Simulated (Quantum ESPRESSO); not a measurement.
# Carriers in BAs, part 3 of 4

Aim: where do the bands of BAs have their extrema, how heavy are electrons and holes, and what Seebeck coefficient follows?

Quantum ESPRESSO 7.5; DFT LDA, scalar-relativistic, plane waves, PseudoDojo norm-conserving pseudopotentials.

So far, gap on the ground-state mesh (eV): step 2 (a first look on a coarse mesh) 1.24; step 3 (ground state) 1.14.

## 4. Bands over the whole zone

A mesh of 24×24×24 points at fixed density shows where the extrema lie and feeds the interpolation.

File nscf.in:

```
 &control
  verbosity = 'high'
    calculation='nscf',
    prefix='x',
    outdir='./tmp',
    pseudo_dir='./pseudo',
 /
 &system
  nbnd = 17
    ibrav=0,
    nat=2,
    ntyp=2,
    ecutwfc=80.0,
    occupations='fixed',
 /
 &electrons
  diago_full_acc = .true.
  diago_thr_init = 1.0d-9
    conv_thr=1.0d-12,
    mixing_beta=0.7,
    electron_maxstep=100,
 /
ATOMIC_SPECIES
 B      10.8100  B.upf
 As     74.9216  As.upf
CELL_PARAMETERS angstrom
     0.000000000    2.388500000    2.388500000
     2.388500000    0.000000000    2.388500000
     2.388500000    2.388500000    0.000000000
ATOMIC_POSITIONS crystal
 B      0.000000000   0.000000000   0.000000000
 As     0.750000000   0.750000000   0.750000000
K_POINTS automatic
 24 24 24 0 0 0
```

Command:

```
> OMP_NUM_THREADS=1 mpirun -n 8 pw.x -nk 8 -in nscf.in > nscf.out
```

The program printed:

```text
[banner, memory and clock lines left out]
Program PWSCF v.7.5

     Atomic positions and unit cell read from directory:
     ./tmp/x.save/

     Message from routine setup:
     using ibrav=0 with symmetry is DISCOURAGED, use correct ibrav instead

     G-vector sticks info

     bravais-lattice index     =            0
     lattice parameter (alat)  =       6.3832  a.u.
     unit-cell volume          =     183.9087 (a.u.)^3
     number of atoms/cell      =            2
     number of atomic types    =            2
     number of electrons       =        18.00
     number of Kohn-Sham states=           17
     kinetic-energy cutoff     =      80.0000  Ry
     charge density cutoff     =     320.0000  Ry
     Exchange-correlation= SLA  PW   NOGX NOGC
                           (   1   4   0   0   0   0   0)

     celldm(1)=   6.383210  celldm(2)=   0.000000  celldm(3)=   0.000000
     celldm(4)=   0.000000  celldm(5)=   0.000000  celldm(6)=   0.000000

     crystal axes: (cart. coord. in units of alat)
               a(1) = (   0.000000   0.707107   0.707107 )
               a(2) = (   0.707107   0.000000   0.707107 )
               a(3) = (   0.707107   0.707107   0.000000 )

     reciprocal axes: (cart. coord. in units 2 pi/alat)
               b(1) = ( -0.707107  0.707107  0.707107 )
               b(2) = (  0.707107 -0.707107  0.707107 )
               b(3) = (  0.707107  0.707107 -0.707107 )

     PseudoPot. # 1 for B  read from file:
     ./pseudo/B.upf
     Pseudo is Norm-conserving + core correction, Zval =  3.0
     Using radial grid of 1498 points,  4 beta functions with:
                l(1) =   0
                l(2) =   0
                l(3) =   1
                l(4) =   1

     PseudoPot. # 2 for As read from file:
     ./pseudo/As.upf
     Pseudo is Norm-conserving + core correction, Zval = 15.0
     Using radial grid of 1326 points,  6 beta functions with:
                l(1) =   0
                l(2) =   0
                l(3) =   1
                l(4) =   1
                l(5) =   2
                l(6) =   2

     atomic species   valence    mass     pseudopotential
     B                 3.00    10.81000     B ( 1.00)
     As               15.00    74.92160     As( 1.00)

     24 Sym. Ops. (no inversion) found

   Cartesian axes

     site n.     atom                  positions (alat units)
         1        B      tau(   1) = (   0.0000000   0.0000000   0.0000000  )
         2        As     tau(   2) = (   1.0606602   1.0606602   1.0606602  )

   Crystallographic axes

     site n.     atom                  positions (cryst. coord.)
         1        B      tau(   1) = (  0.0000000  0.0000000  0.0000000  )
         2        As     tau(   2) = (  0.7500000  0.7500000  0.7500000  )

     number of k points=   413
                       cart. coord. in units 2pi/alat
        k(    1) = (   0.0000000   0.0000000   0.0000000), wk =   0.0001447
        k(    2) = (   0.0294628   0.0294628  -0.0294628), wk =   0.0011574
        k(    3) = (   0.0589256   0.0589256  -0.0589256), wk =   0.0011574
        k(    4) = (   0.0883883   0.0883883  -0.0883883), wk =   0.0011574
        k(    5) = (   0.1178511   0.1178511  -0.1178511), wk =   0.0011574
        k(    6) = (   0.1473139   0.1473139  -0.1473139), wk =   0.0011574
        [...]

                       cryst. coord.
        k(    1) = (   0.0000000   0.0000000   0.0000000), wk =   0.0001447
        k(    2) = (   0.0000000   0.0000000   0.0416667), wk =   0.0011574
        k(    3) = (   0.0000000   0.0000000   0.0833333), wk =   0.0011574
        k(    4) = (   0.0000000   0.0000000   0.1250000), wk =   0.0011574
        k(    5) = (   0.0000000   0.0000000   0.1666667), wk =   0.0011574
        k(    6) = (  -0.0000000  -0.0000000   0.2083333), wk =   0.0011574
        [...]

     Dense  grid:    17933 G-vectors     FFT dimensions: (  40,  40,  40)

     Dynamical RAM for                 wfc:       0.58 MB

     Dynamical RAM for     wfc (w. buffer):       0.58 MB

     Dynamical RAM for           str. fact:       0.55 MB

     Dynamical RAM for           local pot:       0.00 MB

     Dynamical RAM for          nlocal pot:       0.88 MB

     Dynamical RAM for                qrad:       2.87 MB

     Dynamical RAM for          rho,v,vnew:       2.29 MB

     Dynamical RAM for           G-vectors:       1.16 MB

     Dynamical RAM for          h,s,v(r/c):       0.05 MB

     Dynamical RAM for          <psi|beta>:       0.01 MB

     Dynamical RAM for                 psi:       1.15 MB

     Dynamical RAM for                hpsi:       1.15 MB

     Dynamical RAM for      wfcinit/wfcrot:       1.16 MB

     The potential is recalculated from file :
     ./tmp/x.save/charge-density

     Starting wfcs are   13 randomized atomic wfcs +    4 random wfcs

     Band Structure Calculation
     Davidson diagonalization with overlap

     Computing kpt #:     1  of    52 on this pool

     Computing kpt #:     2  of    52 on this pool

     Computing kpt #:     3  of    52 on this pool

     Computing kpt #:     4  of    52 on this pool

     Computing kpt #:     5  of    52 on this pool

     Computing kpt #:     6  of    52 on this pool

     Computing kpt #:     7  of    52 on this pool

     Computing kpt #:     8  of    52 on this pool

     Computing kpt #:     9  of    52 on this pool

     Computing kpt #:    10  of    52 on this pool

     Computing kpt #:    11  of    52 on this pool

     Computing kpt #:    12  of    52 on this pool

     Computing kpt #:    13  of    52 on this pool

     Computing kpt #:    14  of    52 on this pool

     Computing kpt #:    15  of    52 on this pool

     Computing kpt #:    16  of    52 on this pool

[...]
Computing kpt #:    45  of    52 on this pool

     Computing kpt #:    46  of    52 on this pool

     Computing kpt #:    47  of    52 on this pool

     Computing kpt #:    48  of    52 on this pool

     Computing kpt #:    49  of    52 on this pool

     Computing kpt #:    50  of    52 on this pool

     Computing kpt #:    51  of    52 on this pool

     Computing kpt #:    52  of    52 on this pool

     ethr =  1.00E-09,  avg # of iterations = 26.1

     End of band structure calculation

          k = 0.0000 0.0000 0.0000 (  2229 PWs)   bands (ev):

   -24.8992 -24.8992 -24.8992 -24.8774 -24.8774  -4.3321  11.0599  11.0599
    11.0599  14.3245  14.3245  14.3245  15.7103  20.4397  24.3149  24.3149
    25.4350

          k = 0.0295 0.0295-0.0295 (  2208 PWs)   bands (ev):

   -24.8991 -24.8990 -24.8990 -24.8774 -24.8774  -4.3037  10.7580  11.0008
    11.0008  14.3942  14.4019  14.4019  15.8746  20.5585  23.9199  23.9199
    25.3069

          k = 0.0589 0.0589-0.0589 (  2199 PWs)   bands (ev):

   -24.8989 -24.8986 -24.8986 -24.8773 -24.8773  -4.2185  10.0266  10.8421
    10.8421  14.4562  14.6110  14.6110  16.3451  20.8952  23.3336  23.3336
    25.0098

          k = 0.0884 0.0884-0.0884 (  2193 PWs)   bands (ev):

   -24.8986 -24.8980 -24.8980 -24.8773 -24.8773  -4.0773   9.1040  10.6235
    10.6235  14.4220  14.8990  14.8990  16.9881  21.3792  22.8400  22.8400
    24.7178

     [... levels at further points cut ...]
          k =-0.7071 0.3536 0.0000 (  2208 PWs)   bands (ev):

   -24.8956 -24.8921 -24.8837 -24.8800 -24.8743  -0.0611   3.1352   5.5667
     5.8609  16.2752  16.9248  17.7815  18.1211  23.2518  26.4883  26.8303
    29.9658

     highest occupied, lowest unoccupied level (ev):    11.0599   12.2066

     XML data file, pseudopotentials, collected wavefunctions
```

Elapsed: 20 s, on 8 MPI ranks of Arm Neoverse V1, shared host; peak memory 0.08 GiB; 2.7 min of CPU time.

Numbers from this step:

```yaml
gap_on_the_band_mesh: 1.147 eV
```

## 5. Locating the extrema

An extremum need not lie on a mesh point. Small steps around each candidate give slope and curvature, and a Newton step moves towards the true extremum.

File bands.in:

```
 &control
  verbosity = 'high'
    calculation='bands',
    prefix='x',
    outdir='./tmp',
    pseudo_dir='./pseudo',
 /
 &system
  nbnd = 17
    ibrav=0,
    nat=2,
    ntyp=2,
    ecutwfc=80.0,
    occupations='fixed',
 /
 &electrons
  diago_full_acc = .true.
  diago_thr_init = 1.0d-9
    conv_thr=1.0d-12,
    mixing_beta=0.7,
    electron_maxstep=100,
 /
ATOMIC_SPECIES
 B      10.8100  B.upf
 As     74.9216  As.upf
CELL_PARAMETERS angstrom
     0.000000000    2.388500000    2.388500000
     2.388500000    0.000000000    2.388500000
     2.388500000    2.388500000    0.000000000
ATOMIC_POSITIONS crystal
 B      0.000000000   0.000000000   0.000000000
 As     0.750000000   0.750000000   0.750000000
K_POINTS crystal
 19
   0.000000000  0.416666667  0.416666667 1
   0.000000000  0.434708863  0.434708863 1
   0.018042196  0.416666667  0.434708863 1
   0.018042196  0.434708863  0.416666667 1
   0.012757759  0.429424426  0.442182185 1
  -0.012757759  0.429424426  0.416666667 1
   0.012757759  0.442182185  0.429424426 1
  -0.012757759  0.416666667  0.429424426 1
   0.025515518  0.429424426  0.429424426 1
   0.000000000  0.403908908  0.429424426 1
   0.000000000  0.398624471  0.398624471 1
  -0.018042196  0.416666667  0.398624471 1
  -0.018042196  0.398624471  0.416666667 1
  -0.012757759  0.403908908  0.391151149 1
   0.012757759  0.403908908  0.416666667 1
  -0.012757759  0.391151149  0.403908908 1
   0.012757759  0.416666667  0.403908908 1
  -0.025515518  0.403908908  0.403908908 1
   0.000000000  0.429424426  0.403908908 1
```

Command:

```
> OMP_NUM_THREADS=1 mpirun -n 8 pw.x -nk 8 -in bands.in > bands.out
```

The program printed:

```text
[banner, memory and clock lines left out]
Program PWSCF v.7.5

     Atomic positions and unit cell read from directory:
     ./tmp/x.save/

     Message from routine setup:
     using ibrav=0 with symmetry is DISCOURAGED, use correct ibrav instead

     G-vector sticks info

     bravais-lattice index     =            0
     lattice parameter (alat)  =       6.3832  a.u.
     unit-cell volume          =     183.9087 (a.u.)^3
     number of atoms/cell      =            2
     number of atomic types    =            2
     number of electrons       =        18.00
     number of Kohn-Sham states=           17
     kinetic-energy cutoff     =      80.0000  Ry
     charge density cutoff     =     320.0000  Ry
     Exchange-correlation= SLA  PW   NOGX NOGC
                           (   1   4   0   0   0   0   0)

     celldm(1)=   6.383210  celldm(2)=   0.000000  celldm(3)=   0.000000
     celldm(4)=   0.000000  celldm(5)=   0.000000  celldm(6)=   0.000000

     crystal axes: (cart. coord. in units of alat)
               a(1) = (   0.000000   0.707107   0.707107 )
               a(2) = (   0.707107   0.000000   0.707107 )
               a(3) = (   0.707107   0.707107   0.000000 )

     reciprocal axes: (cart. coord. in units 2 pi/alat)
               b(1) = ( -0.707107  0.707107  0.707107 )
               b(2) = (  0.707107 -0.707107  0.707107 )
               b(3) = (  0.707107  0.707107 -0.707107 )

     PseudoPot. # 1 for B  read from file:
     ./pseudo/B.upf
     Pseudo is Norm-conserving + core correction, Zval =  3.0
     Using radial grid of 1498 points,  4 beta functions with:
                l(1) =   0
                l(2) =   0
                l(3) =   1
                l(4) =   1

     PseudoPot. # 2 for As read from file:
     ./pseudo/As.upf
     Pseudo is Norm-conserving + core correction, Zval = 15.0
     Using radial grid of 1326 points,  6 beta functions with:
                l(1) =   0
                l(2) =   0
                l(3) =   1
                l(4) =   1
                l(5) =   2
                l(6) =   2

     atomic species   valence    mass     pseudopotential
     B                 3.00    10.81000     B ( 1.00)
     As               15.00    74.92160     As( 1.00)

     24 Sym. Ops. (no inversion) found

   Cartesian axes

     site n.     atom                  positions (alat units)
         1        B      tau(   1) = (   0.0000000   0.0000000   0.0000000  )
         2        As     tau(   2) = (   1.0606602   1.0606602   1.0606602  )

   Crystallographic axes

     site n.     atom                  positions (cryst. coord.)
         1        B      tau(   1) = (  0.0000000  0.0000000  0.0000000  )
         2        As     tau(   2) = (  0.7500000  0.7500000  0.7500000  )

     number of k points=    19
                       cart. coord. in units 2pi/alat
        k(    1) = (   0.5892557   0.0000000  -0.0000000), wk =   0.1052632
        k(    2) = (   0.6147712   0.0000000  -0.0000000), wk =   0.1052632
        k(    3) = (   0.5892557   0.0255155  -0.0000000), wk =   0.1052632
        k(    4) = (   0.5892557   0.0000000   0.0255155), wk =   0.1052632
        k(    5) = (   0.6072978   0.0180422  -0.0000000), wk =   0.1052632
        k(    6) = (   0.6072978  -0.0180422   0.0000000), wk =   0.1052632
        [...]

                       cryst. coord.
        k(    1) = (  -0.0000000   0.4166667   0.4166667), wk =   0.1052632
        k(    2) = (  -0.0000000   0.4347089   0.4347089), wk =   0.1052632
        k(    3) = (   0.0180422   0.4166667   0.4347089), wk =   0.1052632
        k(    4) = (   0.0180422   0.4347089   0.4166667), wk =   0.1052632
        k(    5) = (   0.0127578   0.4294244   0.4421822), wk =   0.1052632
        k(    6) = (  -0.0127578   0.4294244   0.4166667), wk =   0.1052632
        [...]

     Dense  grid:    17933 G-vectors     FFT dimensions: (  40,  40,  40)

     Dynamical RAM for                 wfc:       0.58 MB

     Dynamical RAM for     wfc (w. buffer):       0.58 MB

     Dynamical RAM for           str. fact:       0.55 MB

     Dynamical RAM for           local pot:       0.00 MB

     Dynamical RAM for          nlocal pot:       0.88 MB

     Dynamical RAM for                qrad:       2.87 MB

     Dynamical RAM for          rho,v,vnew:       2.29 MB

     Dynamical RAM for           G-vectors:       1.16 MB

     Dynamical RAM for          h,s,v(r/c):       0.05 MB

     Dynamical RAM for          <psi|beta>:       0.01 MB

     Dynamical RAM for                 psi:       1.15 MB

     Dynamical RAM for                hpsi:       1.15 MB

     Dynamical RAM for      wfcinit/wfcrot:       1.16 MB

     The potential is recalculated from file :
     ./tmp/x.save/charge-density

     Starting wfcs are   13 randomized atomic wfcs +    4 random wfcs

     Band Structure Calculation
     Davidson diagonalization with overlap

     Computing kpt #:     1  of     3 on this pool

     Computing kpt #:     2  of     3 on this pool

     Computing kpt #:     3  of     3 on this pool

     ethr =  1.00E-09,  avg # of iterations = 40.1

     End of band structure calculation

          k = 0.5893 0.0000-0.0000 (  2229 PWs)   bands (ev):

   -24.9038 -24.8845 -24.8845 -24.8829 -24.8719  -0.8975   3.5110   7.1487
     7.1487  12.2066  13.0977  21.6312  21.6312  23.3677  27.8258  28.5683
    29.8970

          k = 0.6148 0.0000-0.0000 (  2228 PWs)   bands (ev):

   -24.9039 -24.8841 -24.8841 -24.8830 -24.8717  -0.6742   3.2159   7.0883
     7.0883  12.2288  12.9251  21.8771  21.8771  23.5034  27.9603  28.9369
    29.6014

          k = 0.5893 0.0255-0.0000 (  2229 PWs)   bands (ev):

   -24.9038 -24.8845 -24.8845 -24.8828 -24.8719  -0.8936   3.5112   7.1244
     7.1365  12.2461  13.1308  21.5606  21.6287  23.3794  27.7805  28.5201
    29.8688

          k = 0.5893 0.0000 0.0255 (  2229 PWs)   bands (ev):

   -24.9038 -24.8845 -24.8845 -24.8828 -24.8719  -0.8936   3.5112   7.1244
     7.1365  12.2461  13.1308  21.5606  21.6287  23.3794  27.7805  28.5201
    29.8688

     [... levels at further points cut ...]
          k = 0.5893-0.0180 0.0180 (  2229 PWs)   bands (ev):

   -24.9038 -24.8845 -24.8845 -24.8828 -24.8719  -0.8936   3.5112   7.1063
     7.1549  12.2450  13.1317  21.5876  21.6012  23.3798  27.7818  28.5179
    29.8897

     XML data file, pseudopotentials, collected wavefunctions
```

Elapsed: 2.1 s, on 8 MPI ranks; peak memory 0.09 GiB; 16 s of CPU time.

## 6. Locating the extrema

File bands.in:

```
 &control
  verbosity = 'high'
    calculation='bands',
    prefix='x',
    outdir='./tmp',
    pseudo_dir='./pseudo',
 /
 &system
  nbnd = 17
    ibrav=0,
    nat=2,
    ntyp=2,
    ecutwfc=80.0,
    occupations='fixed',
 /
 &electrons
  diago_full_acc = .true.
  diago_thr_init = 1.0d-9
    conv_thr=1.0d-12,
    mixing_beta=0.7,
    electron_maxstep=100,
 /
ATOMIC_SPECIES
 B      10.8100  B.upf
 As     74.9216  As.upf
CELL_PARAMETERS angstrom
     0.000000000    2.388500000    2.388500000
     2.388500000    0.000000000    2.388500000
     2.388500000    2.388500000    0.000000000
ATOMIC_POSITIONS crystal
 B      0.000000000   0.000000000   0.000000000
 As     0.750000000   0.750000000   0.750000000
K_POINTS crystal
 19
   0.000000000  0.401112112  0.401112112 1
   0.000000000  0.407126177  0.407126177 1
   0.006014065  0.401112112  0.407126177 1
   0.006014065  0.407126177  0.401112112 1
   0.004252586  0.405364698  0.409617284 1
  -0.004252586  0.405364698  0.401112112 1
   0.004252586  0.409617284  0.405364698 1
  -0.004252586  0.401112112  0.405364698 1
   0.008505173  0.405364698  0.405364698 1
   0.000000000  0.396859525  0.405364698 1
   0.000000000  0.395098046  0.395098046 1
  -0.006014065  0.401112112  0.395098046 1
  -0.006014065  0.395098046  0.401112112 1
  -0.004252586  0.396859525  0.392606939 1
   0.004252586  0.396859525  0.401112112 1
  -0.004252586  0.392606939  0.396859525 1
   0.004252586  0.401112112  0.396859525 1
  -0.008505173  0.396859525  0.396859525 1
   0.000000000  0.405364698  0.396859525 1
```

The program printed:

```text
[banner, memory and clock lines left out]
Program PWSCF v.7.5

     Atomic positions and unit cell read from directory:
     ./tmp/x.save/

     Message from routine setup:
     using ibrav=0 with symmetry is DISCOURAGED, use correct ibrav instead

     G-vector sticks info

     bravais-lattice index     =            0
     lattice parameter (alat)  =       6.3832  a.u.
     unit-cell volume          =     183.9087 (a.u.)^3
     number of atoms/cell      =            2
     number of atomic types    =            2
     number of electrons       =        18.00
[...]
k = 0.5758-0.0000 0.0000 (  2229 PWs)   bands (ev):

   -24.9037 -24.8847 -24.8847 -24.8828 -24.8720  -1.0220   3.6803   7.1865
[...]
30.0688

          k = 0.5673 0.0085 0.0000 (  2221 PWs)   bands (ev):

[...]
30.1750

          k = 0.5673-0.0000 0.0085 (  2221 PWs)   bands (ev):

[...]
30.1750

     [... levels at further points cut ...]
          k = 0.5673-0.0060 0.0060 (  2221 PWs)   bands (ev):

   -24.9037 -24.8849 -24.8849 -24.8827 -24.8720  -1.1014   3.7906   7.2078
     7.2131  12.2046  13.2663  21.3846  21.3865  23.2313  27.6705  28.2576
    30.1765

     XML data file, pseudopotentials, collected wavefunctions
```

Run time: 2.1 s. Hardware: 8 MPI ranks; peak memory 0.09 GiB; 16 s of CPU time.

(Continued in part 4 of 4.)

[Launcher and loader lines and one remark on files are left out of these logs.]

[Logs are printed without paths, hosts, clocks, repeated set-up lines and the standing remarks that a program may print on its own settings, such as how far it seeks lower states.]

[Hosts, paths, dates, database ids (printed as entryN), source tags and the programs' standing remarks are cut or masked in the printed files.]
